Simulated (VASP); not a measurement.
# Fcc calcium: zero-width energy, density of states and free energy from Fermi-Dirac smearing

I have free energies of fcc calcium at three widths of Fermi-Dirac smearing, and a run at 0.2 eV that I keep out of the fit. If the Sommerfeld law holds, a straight line through the three gives the energy at zero width and the density of states at the Fermi level, and it predicts the fourth. This tells me how much of a computed energy is due to the smearing, and whether the same runs can be trusted for the electronic heat capacity.

## Why a straight line

Fermi-Dirac smearing of width $\sigma$ is an electronic temperature, $k_BT=\sigma$. The variational quantity is therefore the free energy $F=E-TS$, with

$$S=-k_B\int g(\varepsilon)\,[f\ln f+(1-f)\ln(1-f)]\,d\varepsilon .$$

The bracket differs from zero only within a few $\sigma$ of the Fermi level. I take $g(\varepsilon)$ as constant there, equal to its value $g$ at the Fermi level for both spins. This needs bands without structure on the scale of $\sigma$, and a k mesh whose levels lie closer together than $\sigma$. The integral then gives

$$S=\frac{\pi^2}{3}\,g\,k_B\sigma .$$

The cell is the same in all runs, so $dF/dT=-S$ integrates at fixed volume to

$$F=E_0-\frac{\pi^2}{6}\,g\,\sigma^2,\qquad E=F+TS=E_0+\frac{\pi^2}{6}\,g\,\sigma^2 .$$

The mean $(E+F)/2$ is free of the $\sigma^2$ term. With $X=100\sigma^2$ ($\sigma$ in eV), $F$ is a line of intercept $E_0$ and slope $-(\pi^2/6)g/100$. For Gaussian or Methfessel-Paxton smearing the coefficient would be different or zero, and the width would be no temperature.

| quantity | symbol | value | unit | origin |
| --- | --- | --- | --- | --- |
| withheld smearing width | $\sigma^*$ | 0.2 | eV | setting of the series |
| reference taken off all free energies | $F_{\rm ref}$ | −7.04 | eV an atom | chosen round value |
| pressure of the cell, which is held fixed in all rows (context) | $P$ | −0.1 | GPa | computed [1] |
| functional for which the PAW data sets were made (context) | $\text{PAW}$ | PBE | – | setting of the runs |

[1] Computed: VASP 6.6.1, plane waves and PAW, Kohn-Sham DFT, r2SCAN.

Constants: $N_A$ = 6.0221×10²³ 1/mol; $k_B$ = 1.3806×10⁻²³ J/K; $k_B$ = 8.6173×10⁻⁵ eV/K.

The starting structures of one or more of the runs came from the Crystallography Open Database.

## The fit

I count all free energies from $F_{\rm ref}$. Below, $u$ and $w$ are the deviations of $X$ and $F$ from their means.

Free energy an atom less the reference; u = X less its mean, w = F less its mean; the sums of the last two columns are S_xx and S_xy (computed: VASP 6.6.1, plane waves and PAW, Kohn-Sham DFT, r2SCAN):

| σ (eV) | X | F (meV) | u | w | u² | u·w |
| --- | --- | --- | --- | --- | --- | --- |
| 0.01 | 0.01 | −0.65 | −0.410 | 5.123 | 0.16810 | −2.1004 |
| 0.05 | 0.25 | −2.37 | −0.170 | 3.403 | 0.02890 | −0.5785 |
| 0.1 | 1.00 | −14.30 | 0.580 | −8.527 | 0.33640 | −4.9457 |
| sum | 1.26 | −17.32 |  |  | 0.53340 | −7.6246 |
| mean | 0.420 | −5.773 |  |  |  |  |

The least-squares slope and intercept are

$$b=\frac{S_{xy}}{S_{xx}}=\frac{-7.6246}{0.53340}=-14.29\ \text{meV},$$

$$E_0-F_{\rm ref}=-5.773-(-14.29)\times0.420=0.229\ \text{meV}.$$

The zero-width energy thus lies 0.229 meV an atom above $F_{\rm ref}$.

Residuals of the line, F less (intercept + slope × X) (arithmetic):

| X | F | line | residual |
| --- | --- | --- | --- |
| 0.01 | −0.65 | 0.086 | −0.736 |
| 0.25 | −2.37 | −3.343 | 0.973 |
| 1.00 | −14.30 | −14.061 | −0.239 |

I square the three residuals, add them, divide by $n-2=1$ and take the root, which gives a scatter $s=1.2$ meV. With one degree of freedom this single number holds curvature and noise together.

The slope gives the density of states. The factor 100 undoes the scaling of $X$, and $10^{-3}$ turns meV into eV:

$$g=-\frac{6}{\pi^2}\times(-14.29)\times10^{-3}\times100=0.869\ \text{states/eV per atom}.$$

The bare Sommerfeld coefficient, without the enhancement by phonons that a measurement contains, follows with one $k_B$ in eV/K and the other in J/K:

$$\gamma=\frac{\pi^2}{3}\,g\,k_B^2N_A=2.859\times(8.6173\times10^{-5})\times(1.3806\times10^{-23})\times(6.0221\times10^{23})\times10^3$$

$$\gamma=2.05\ \text{mJ/(mol K}^2).$$

## A second reading of g

The entropy term of each run gives $g=3TS/(\pi^2\sigma^2)$ without any fit.

Density of states read row by row from the entropy term, g = 3TS/(π²σ²) with TS = 2[(E + F)/2 − F] (computed: VASP 6.6.1, plane waves and PAW, Kohn-Sham DFT, r2SCAN):

| σ (eV) | TS (meV an atom) | g (states/eV) |
| --- | --- | --- |
| 0.01 | 0.00 | 0.00 |
| 0.05 | 6.35 | 0.77 |
| 0.1 | 33.61 | 1.02 |

Since $dF/dT=-S$, this $g$ is proportional to the local slope of $F$ against $\sigma^2$, whereas the line gives an average slope. The local values are far from constant. At 0.01 eV the entropy vanishes to the digits printed: the $7\times7\times7$ mesh has no level close enough to the Fermi level to be partly filled. That is a property of the mesh, since calcium is a metal. I therefore expect the line to be too shallow beyond its last row.

## The prediction

The withheld width corresponds to

$$T^*=\frac{0.2000}{8.6173\times10^{-5}}=2320\ \text{K},$$

a temperature of the electrons only, with the nuclei at rest. Here $X^*=100\times0.2000^2=4.000$, and

$$F^*-F_{\rm ref}=0.229+(-14.29)\times4.000=-56.93\ \text{meV}.$$

The standard error of this prediction is

$$\sigma_{\rm pred}=s\sqrt{1+\frac1n+\frac{(X^*-\bar X)^2}{S_{xx}}}=1.2\sqrt{1+\frac13+24.03}=6.0\ \text{meV}.$$

Most of it comes from the long reach beyond the fitted rows. It treats the residuals as random, which errors of a fixed mesh are not.

Besides the withheld run there is a still wider one, which I use only to look for the cause of a miss.

Further members of the series, neither fitted nor withheld (wider than the withheld row) (computed: VASP 6.6.1, plane waves and PAW, Kohn-Sham DFT, r2SCAN):

| σ (eV) | F less the reference (meV) |
| --- | --- |
| 0.5 | −438.33 |

| quantity | model | reference value | unit | model less reference |
| --- | --- | --- | --- | --- |
| free energy at σ = 0.2 eV, less the reference | −56.93 | −65.46 (a) | meV | +8.53 |
| energy at zero width, against (E + F)/2 of the withheld run | 0.229 | 4.05 (a) | meV | −3.82 |

(a) Full calculation of the withheld width, by VASP 6.6.1, plane waves and PAW, Kohn-Sham DFT, r2SCAN.

## What the misses mean

The reference is the full r2SCAN calculation at the withheld width, on the same mesh. It lies 8.53 meV below my line, between one and two standard errors, so the scatter alone would not reject the law. The entropy nevertheless shows where most of the miss comes from. At 0.1 eV the local $g$ exceeds the fitted one by about 0.15 states/eV. Carried over the further 0.03 eV² in $\sigma^2$, this lowers $F$ by $(\pi^2/6)\times0.15\times0.03$ eV, or about 7 meV, which has the right sign and nearly the full size.

The wider run helps to tell the mesh from the shape of the bands. From 0.1 to 0.2 eV the free energy falls by about 51 meV, and from 0.2 to 0.5 eV by about 370 meV. The ratio is about 7.3, where the law requires 7. The parabola is thus nearly kept at the wide settings, and I blame chiefly the coarse mesh at the narrow ones. Some of the change in $g$ may still be real, because calcium's d bands lie close to the Fermi level; a denser mesh would decide this.

The miss of $-3.82$ meV in the zero-width energy needs a different reading, because its reference is itself an estimate. $(E+F)/2$ at 0.2 eV carries errors of order $\sigma^4$, but these explain little of the miss: in the full calculation at 0.5 eV, where $\sigma^4$ is about 40 times larger, $(E+F)/2$ has shifted by only about 6 meV. The discrete levels of the mesh matter more. The narrowest run, having no entropy, already gives the zero-width energy of this particular mesh, $-0.65$ meV, and my intercept agrees with it within the scatter. The wide run averages over the discrete levels and may lie closer to the dense-mesh limit, but runs on a single mesh cannot show that.

## The limiting input

The accuracy is limited by $g$, and behind it by the k mesh. Both $\gamma$ and the smearing term $F^*-E_0$ are proportional to $g$: an error of 10% in $g$ changes $\gamma$ by 10% and the predicted free energy by about 6 meV. The two readings of $g$, from the line and from the entropy at 0.1 eV, differ by nearly twice that. For widths up to 0.2 eV I would use this line to estimate a smearing correction to about 10 meV an atom, but I would not quote $\gamma$ from it before repeating the runs on a denser mesh.

Wall times in the study that this comes from, which may hold more runs than are used here (VASP, SCF, r2SCAN, Ca, 1 atom, k-mesh 7×7×7, cutoff 400 eV): 5 runs, 49 to 55 s each, on 2 MPI ranks of AMD EPYC 7R43 (Zen 3), shared host.
